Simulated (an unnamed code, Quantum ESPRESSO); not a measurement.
# CsI (Pm-3m): converging a phonon run

Aim: how the phonons of CsI (Pm-3m) move with one setting, and at what cost.

Method: DFT PBEsol, scalar-relativistic, plane waves, PseudoDojo norm-conserving pseudopotentials, in Quantum ESPRESSO 7.5.

This is a report of a sequence of runs, with most program output left out.

## 1. Set-up

It takes space group Pm-3m (No. 221, cubic). The conventional cell has a = 4.567 Å, b = 4.567 Å, c = 4.567 Å, α = 90.00°, β = 90.00°, γ = 90.00°. Nearest to Cs lie 8 I at 3.95 Å. Nearest to I lie 8 Cs at 3.95 Å. Farther neighbours and most contacts between anions are not listed.

As a file:

```
CELL_PARAMETERS angstrom
4.56670 0.00000 0.00000
0.00000 4.56670 0.00000
0.00000 0.00000 4.56670
ATOMIC_POSITIONS crystal
Cs 0.00000 0.00000 0.00000
I 0.50000 0.50000 0.50000
```

## 2. A probe with smearing

A cheap run with smearing and empty bands tells whether the crystal has a gap, which decides between fixed occupations and smearing later on.

File probe.in:

```
 &control
    calculation='scf',
    prefix='x',
    outdir='./tmp',
    pseudo_dir='./pseudo',
    tprnfor=.true.,
    tstress=.true.,
    verbosity='high',
 /
 &system
    ibrav=1,
    celldm(1)=8.62981229,
    nat=2,
    ntyp=2,
    ecutwfc=70.0,
    occupations='smearing',
    smearing='gaussian',
    degauss=0.01,
 /
 &electrons
    conv_thr=1.0d-07,
    mixing_beta=0.7,
    electron_maxstep=100,
 /
ATOMIC_SPECIES
 Cs    132.9055  Cs.upf
 I     126.9045  I.upf
ATOMIC_POSITIONS crystal
 Cs     0.000000000   0.000000000   0.000000000
 I      0.500000000   0.500000000   0.500000000
K_POINTS automatic
 4 4 4 0 0 0
```

Run with:

```console
$ OMP_NUM_THREADS=1 mpirun -n 2 pw.x -nk 2 -in probe.in > probe.out
```

Run time: 4.4 s. Hardware: 2 MPI ranks of AMD EPYC 9R14 (Zen 4), shared host; 8.3 s of CPU time.

This step gave:

- volume per atom: 47.62 Å³
- pressure: -0.45 GPa
- gap on the k-mesh: 3.710 eV

A gap of 3.7 eV opens on this mesh, so the crystal is taken as an insulator; the start stands at -0.45 GPa.

## 3. Relaxing the cell and atoms

The relaxation runs at a cutoff a fifth above that of the response, since stress converges more slowly with the basis than frequencies do. Forces and stress are brought to rest with tight thresholds.

File relax.in:

```
 &control
    calculation='vc-relax',
    prefix='x',
    outdir='./tmp',
    pseudo_dir='./pseudo',
    tprnfor=.true.,
    tstress=.true.,
    forc_conv_thr=2.0d-05,
    etot_conv_thr=1.0d-07,
    nstep=40,
 /
 &system
    ibrav=1,
    celldm(1)=8.62981229,
    nat=2,
    ntyp=2,
    ecutwfc=84,
    occupations='fixed',
    nbnd=10,
 /
 &electrons
    conv_thr=1.0d-11,
    mixing_beta=0.7,
    electron_maxstep=100,
 /
 &ions
 /
 &cell
    press_conv_thr=0.2,
 /
ATOMIC_SPECIES
 Cs    132.9055  Cs.upf
 I     126.9045  I.upf
ATOMIC_POSITIONS crystal
 Cs     0.000000000   0.000000000   0.000000000
 I      0.500000000   0.500000000   0.500000000
K_POINTS automatic
 4 4 4 0 0 0
```

Run with:

```console
$ OMP_NUM_THREADS=1 mpirun -n 2 pw.x -nk 2 -in relax.in > relax.out
```

Run time: 39 s. Hardware: 2 MPI ranks; 77 s of CPU time.

The steps of the relaxation:

```csv
step,energy less that of the first step (eV),largest force (eV/Å),pressure (GPa),volume (Å³)
1,0.0000,0.0000,-0.45,95.24
2,-0.0006,0.0000,-0.42,95.02
3,-0.0014,0.0000,-0.39,94.69
4,-0.0025,0.0000,-0.33,94.21
5,-0.0038,0.0000,-0.25,93.48
6,-0.0050,0.0000,-0.11,92.39
7,-0.0053,0.0000,0.01,91.57
8,-0.0053,0.0000,0.00,91.61
9,-0.0052,0.0000,0.00,91.61
```

```csv
"conventional cell, symmetrised",before,after,change
a (Å),4.567,4.508,-1.3 %
b (Å),4.567,4.508,-1.3 %
c (Å),4.567,4.508,-1.3 %
volume (Å³/atom),47.62,45.80,-3.8 %
```

Final coordinates:

```cif
data_structure
_symmetry_space_group_name_H-M 'P 1'
_symmetry_Int_Tables_number 1
_cell_length_a 4.5079
_cell_length_b 4.5079
_cell_length_c 4.5079
_cell_angle_alpha 90.000
_cell_angle_beta 90.000
_cell_angle_gamma 90.000
_cell_volume 91.61
loop_
_atom_site_label
_atom_site_type_symbol
_atom_site_fract_x
_atom_site_fract_y
_atom_site_fract_z
_atom_site_occupancy
Cs1 Cs 0.00000 0.00000 0.00000 1
I2 I 0.50000 0.50000 0.50000 1
```

The last row of the table of steps is pw.x's closing run on a basis chosen anew for the final cell, so its energy can jump.

This step gave:

* volume per atom: 45.80 Å³
* pressure: 0 GPa
* gap on the k-mesh: 3.837 eV

The volume changes by -3.8 % from the cell with which this run began.

## 4. Self-consistent run for the response

The response is built on this ground state, so it is converged far tighter than an energy would need. With a gap, occupations are fixed, which also allows the response to an electric field.

File scf.in:

```
 &control
    calculation='scf',
    prefix='x',
    outdir='./tmp',
    pseudo_dir='./pseudo',
    tprnfor=.true.,
    tstress=.true.,
 /
 &system
    ibrav=1,
    celldm(1)=8.51871082,
    nat=2,
    ntyp=2,
    ecutwfc=70.0,
    occupations='fixed',
    nbnd=10,
 /
 &electrons
    conv_thr=1.0d-12,
    mixing_beta=0.7,
    electron_maxstep=100,
 /
ATOMIC_SPECIES
 Cs    132.9055  Cs.upf
 I     126.9045  I.upf
ATOMIC_POSITIONS crystal
 Cs     0.000000000   0.000000000   0.000000000
 I      0.500000000   0.500000000   0.500000000
K_POINTS automatic
 4 4 4 0 0 0
```

Run with:

```console
$ OMP_NUM_THREADS=1 mpirun -n 2 pw.x -nk 2 -in scf.in > scf.out
```

Run time: 5.3 s. Hardware: 2 MPI ranks; 10 s of CPU time.

This step gave:

* pressure: -0.001 GPa

The cell stands at -0.001 GPa, close enough for phonons.

## 5. Zone-centre response

At q = 0 one unit cell holds all displacements; symmetry groups them into irreducible representations that are solved one by one. The response to a field gives ε∞ and the Born charges, which polar modes need.

File ph.in:

```
phonons
 &inputph
    prefix='x',
    outdir='./tmp',
    fildyn='g.dyn',
    tr2_ph=1.0d-18,
    epsil=.true.,
 /
0.000000000000 0.000000000000 0.000000000000
```

Run with:

```console
$ OMP_NUM_THREADS=1 mpirun -n 2 ph.x -nk 2 -in ph.in > ph.out
```

It took 52 s on 2 MPI ranks; 1.7 min of CPU time.

This step gave:

* miss of the charge sum rule: 0.05954 e
* largest acoustic frequency at the zone centre before the sum rule: -1.74 cm⁻¹
* highest optical zone-centre mode (no LO-TO term): 57.81 cm⁻¹
* lowest optical zone-centre mode: 57.81 cm⁻¹
* mean high-frequency dielectric constant: 3.590
* largest Born charge in size (third of the trace): 1.384 e

Born charge (rows field, columns displacement), before the sum rule (e), principal values of the symmetric part by kind of site:

```
atom  atoms with these values    low  middle   high   mean
 Cs1                        1   1.32    1.32   1.32   1.32
  I2                        1  -1.38   -1.38  -1.38  -1.38
```

In full for I2:

```
-1.38  0.00  0.00
 0.00 -1.38  0.00
 0.00  0.00 -1.38
```

High-frequency dielectric tensor:

```
3.59 0.00 0.00
0.00 3.59 0.00
0.00 0.00 3.59
```

The acoustic modes at Γ come out as far as 1.7 cm⁻¹ from zero, where they should vanish, a small numerical error; the Born charges miss their sum rule by 0.060 e, too much: mesh or cutoff is short for the field response.

## 6. Zone-centre analysis

A rigid shift of the crystal must cost nothing, but grids and finite bases break this; the acoustic sum rule is imposed before the matrix is diagonalised again. With Born charges the intensities follow, and the static dielectric tensor.

File dynmat.in:

```
 &input
    fildyn='g.dyn',
    asr='simple',
    fileig='dynmat.eig',
    lperm=.true.,
 /
```

Run with:

```console
$ dynmat.x -in dynmat.in > dynmat.out
```

The job ended after 0.63 s (1 thread).

Read from the output:

| Property | Result |
| --- | --- |
| highest optical zone-centre mode (no LO-TO term) | 57.83 cm⁻¹ |
| lowest optical zone-centre mode | 57.83 cm⁻¹ |
| mean static dielectric constant | 8.124 |

Unit eigenvectors of the mass-weighted matrix after the sum rule; no LO-TO term. Modes at Γ, with each element's share of the kinetic energy:

| mode | frequency (cm⁻¹) | symmetry | Cs % | I % |
| --- | --- | --- | --- | --- |
| 1 | 0.0 | acoustic | 51 | 49 |
| 2 | 0.0 | acoustic | 51 | 49 |
| 3 | 0.0 | acoustic | 51 | 49 |
| 4 | 57.8 | T1u | 49 | 51 |
| 5 | 57.8 | T1u | 49 | 51 |
| 6 | 57.8 | T1u | 49 | 51 |

Displacements in mode 6 (57.8 cm⁻¹), the largest set to 1:
```
Cs1 -0.95  0.00  0.00
I2   1.00  0.00  0.00
```

Degenerate modes summed, no LO-TO term. Infrared lines, with heights relative to the strongest:

| position (cm⁻¹) | lines merged | label | IR intensity, relative |
| --- | --- | --- | --- |
| 58 | 3 | T1u | 100 |

Static dielectric tensor (ions relaxed, fixed cell):

```
8.12 0.00 0.00
0.00 8.12 0.00
0.00 0.00 8.12
```

The rule moves no optical mode by more than 0.1 cm⁻¹.

## 7. Modes along a direction of q (1 0 0)

A longitudinal polar mode sets up a macroscopic field that stiffens it; the term hangs on the direction from which q goes to zero.

File dynmat.in:

```
 &input
    fildyn='g.dyn',
    asr='simple',
    fileig='dynmat.eig',
    q(1)=1.0,
    q(2)=0.0,
    q(3)=0.0,
 /
```

Run with:

```console
$ dynmat.x -in dynmat.in > dynmat.out
```

It took 0.62 s on 1 thread.

Numbers from this step:

* highest mode moved by the LO-TO term: 87.01 cm⁻¹

Zone-centre frequencies as printed; negative means imaginary. Modes:

| mode | frequency (cm⁻¹) |
| --- | --- |
| 1 | 0 |
| 2 | 0 |
| 3 | 0 |
| 4 | 57.83 |
| 5 | 57.83 |
| 6 | 87.01 |

The field moves one mode, from 58 to 87 cm⁻¹; the others stay.

## 8. Linear response at Γ, alpha_mix 0.1

Mixing decides how fast the response converges, and should not change where it ends.

It starts from a fresh copy of the ground state of step 4.

File ph.in:

```
phonons
 &inputph
    prefix='x',
    outdir='./tmp',
    fildyn='s.dyn',
    tr2_ph=1.0d-18,
    epsil=.true.,
    alpha_mix(1)=0.1,
    niter_ph=60,
 /
0.000000000000 0.000000000000 0.000000000000
```

Run with:

```console
$ OMP_NUM_THREADS=1 mpirun -n 2 ph.x -nk 2 -in ph.in > ph.out
```

Wall time 86 s (2 MPI ranks); 2.9 min of CPU time.

The highest optical mode without the LO-TO term lies at 57.8 cm⁻¹; 43 response iterations.

## 9. Linear response at Γ, alpha_mix 0.3

It starts from a fresh copy of the ground state of step 4.

Edit ph.in of step 8 so:

```diff
@@ -7,3 +7,3 @@
     epsil=.true.,
-    alpha_mix(1)=0.1,
+    alpha_mix(1)=0.3,
     niter_ph=60,
```

The job ended after 70 s (2 MPI ranks; 2.3 min of CPU time).

The highest optical mode without the LO-TO term lies at 57.8 cm⁻¹, +0.0 from the run before; 34 response iterations.

## 10. Linear response at Γ, alpha_mix 0.5

It starts from a fresh copy of the ground state of step 4.

Edit ph.in of step 9 so:

```diff
@@ -7,3 +7,3 @@
     epsil=.true.,
-    alpha_mix(1)=0.3,
+    alpha_mix(1)=0.5,
     niter_ph=60,
```

The job ended after 56 s (2 MPI ranks).

The highest optical mode without the LO-TO term lies at 57.8 cm⁻¹, +0.0 from the run before; 27 response iterations.

## 11. Zone-centre response, alpha_mix 0.7

It starts from a fresh copy of the ground state of step 4.

Edit ph.in of step 10 so:

```diff
@@ -7,3 +7,3 @@
     epsil=.true.,
-    alpha_mix(1)=0.5,
+    alpha_mix(1)=0.7,
     niter_ph=60,
```

It took 52 s on 2 MPI ranks; 1.7 min of CPU time.

The highest optical mode without the LO-TO term lies at 57.8 cm⁻¹, +0.0 from the run before; 25 response iterations.

## 12. Zone-centre response, alpha_mix 0.9

It starts from a fresh copy of the ground state of step 4.

Edit ph.in of step 11 so:

```diff
@@ -7,3 +7,3 @@
     epsil=.true.,
-    alpha_mix(1)=0.7,
+    alpha_mix(1)=0.9,
     niter_ph=60,
```

Wall time 50 s (2 MPI ranks).

The highest optical mode without the LO-TO term lies at 57.8 cm⁻¹, +0.0 from the run before; 24 response iterations.

## 13. The series together: alpha_mix

No sum rule. Series, by row:

| alpha_mix | mode 1 (cm⁻¹) | mode 2 (cm⁻¹) | mode 3 (cm⁻¹) | mode 4 (cm⁻¹) | mode 5 (cm⁻¹) | mode 6 (cm⁻¹) | mean ε∞ | pressure (GPa) | CPU time (s) |
| --- | --- | --- | --- | --- | --- | --- | --- | --- | --- |
| 0.1 | -1.61 | -1.61 | -1.61 | 57.81 | 57.81 | 57.81 | 3.59 | 0 | 181.3 |
| 0.3 | -1.83 | -1.83 | -1.83 | 57.81 | 57.81 | 57.81 | 3.59 | 0 | 149.5 |
| 0.5 | -1.74 | -1.74 | -1.74 | 57.81 | 57.81 | 57.81 | 3.59 | 0 | 121 |
| 0.7 | -1.74 | -1.74 | -1.74 | 57.81 | 57.81 | 57.81 | 3.59 | 0 | 113.6 |
| 0.9 | -1.7 | -1.7 | -1.7 | 57.81 | 57.81 | 57.81 | 3.59 | 0 | 110.8 |

## 14. Self-consistent run for the response, ecutrho 280 Ry

The density cutoff sets the real-space grid. Four times the wave cutoff is exact for the density of norm-conserving files; finer grids help exchange and correlation, core corrections and augmentation charges.

scf.in is that of step 4.

Run with:

```console
$ OMP_NUM_THREADS=1 mpirun -n 2 pw.x -nk 2 -in scf.in > scf.out
```

The job ended after 5.3 s (2 MPI ranks).

## 15. Zone-centre response, ecutrho 280 Ry

It starts from a fresh copy of the ground state of step 14.

Edit ph.in of step 12 so:

```diff
@@ -7,4 +7,2 @@
     epsil=.true.,
-    alpha_mix(1)=0.9,
-    niter_ph=60,
  /
```

Run with:

```console
$ OMP_NUM_THREADS=1 mpirun -n 2 ph.x -nk 2 -in ph.in > ph.out
```

It took 53 s on 2 MPI ranks; 1.7 min of CPU time.

The highest optical mode without the LO-TO term lies at 57.8 cm⁻¹.

## 16. Self-consistent run for the response, ecutrho 420 Ry

Edit scf.in of step 14 so:

```diff
@@ -14,2 +14,3 @@
     ecutwfc=70.0,
+    ecutrho=420.0,
     occupations='fixed',
```

Run with:

```console
$ OMP_NUM_THREADS=1 mpirun -n 2 pw.x -nk 2 -in scf.in > scf.out
```

Run time: 6.3 s. Hardware: 2 MPI ranks; 12 s of CPU time.

## 17. Zone-centre response, ecutrho 420 Ry

It starts from a fresh copy of the ground state of step 16.

ph.in is that of step 15.

Run with:

```console
$ OMP_NUM_THREADS=1 mpirun -n 2 ph.x -nk 2 -in ph.in > ph.out
```

It took 65 s on 2 MPI ranks.

The highest optical mode without the LO-TO term lies at 57.8 cm⁻¹, +0.0 from the run before.

## 18. Ground state, ecutrho 560 Ry

Edit scf.in of step 16 so:

```diff
@@ -14,3 +14,3 @@
     ecutwfc=70.0,
-    ecutrho=420.0,
+    ecutrho=560.0,
     occupations='fixed',
```

Run with:

```console
$ OMP_NUM_THREADS=1 mpirun -n 2 pw.x -nk 2 -in scf.in > scf.out
```

The job ended after 7.5 s (2 MPI ranks; 15 s of CPU time).

## 19. Zone-centre response, ecutrho 560 Ry

It starts from a fresh copy of the ground state of step 18.

ph.in is that of step 17.

Run with:

```console
$ OMP_NUM_THREADS=1 mpirun -n 2 ph.x -nk 2 -in ph.in > ph.out
```

Wall time 77 s (2 MPI ranks).

The highest optical mode without the LO-TO term lies at 57.8 cm⁻¹, +0.0 from the run before.

## 20. Ground state, ecutrho 700 Ry

Edit scf.in of step 18 so:

```diff
@@ -14,3 +14,3 @@
     ecutwfc=70.0,
-    ecutrho=560.0,
+    ecutrho=700.0,
     occupations='fixed',
```

Run with:

```console
$ OMP_NUM_THREADS=1 mpirun -n 2 pw.x -nk 2 -in scf.in > scf.out
```

It took 7.9 s on 2 MPI ranks.

## 21. Zone-centre response, ecutrho 700 Ry

It starts from a fresh copy of the ground state of step 20.

ph.in is that of step 19.

Run with:

```console
$ OMP_NUM_THREADS=1 mpirun -n 2 ph.x -nk 2 -in ph.in > ph.out
```

The job ended after 78 s (2 MPI ranks).

The highest optical mode without the LO-TO term lies at 57.8 cm⁻¹, +0.0 from the run before.

## 22. Ground state, ecutrho 840 Ry

Edit scf.in of step 20 so:

```diff
@@ -14,3 +14,3 @@
     ecutwfc=70.0,
-    ecutrho=700.0,
+    ecutrho=840.0,
     occupations='fixed',
```

Run with:

```console
$ OMP_NUM_THREADS=1 mpirun -n 2 pw.x -nk 2 -in scf.in > scf.out
```

It took 9.1 s on 2 MPI ranks.

## 23. Linear response at Γ, ecutrho 840 Ry

It starts from a fresh copy of the ground state of step 22.

ph.in is that of step 21.

Run with:

```console
$ OMP_NUM_THREADS=1 mpirun -n 2 ph.x -nk 2 -in ph.in > ph.out
```

Elapsed: 90 s, on 2 MPI ranks; 3 min of CPU time.

The highest optical mode without the LO-TO term lies at 57.8 cm⁻¹, +0.0 from the run before.

## 24. The series together: ecutrho/ecutwfc

(Part 1 of 2 ends here.)

[Host names and launcher messages were left out of these logs when they were recorded.]

[Logs are printed without paths, hosts, clocks, repeated set-up lines and the standing remarks that a program may print on its own settings, such as how far it seeks lower states.]

[Hosts, paths, dates, database ids (printed as entryN), source tags and the programs' standing remarks are cut or masked in the printed files.]
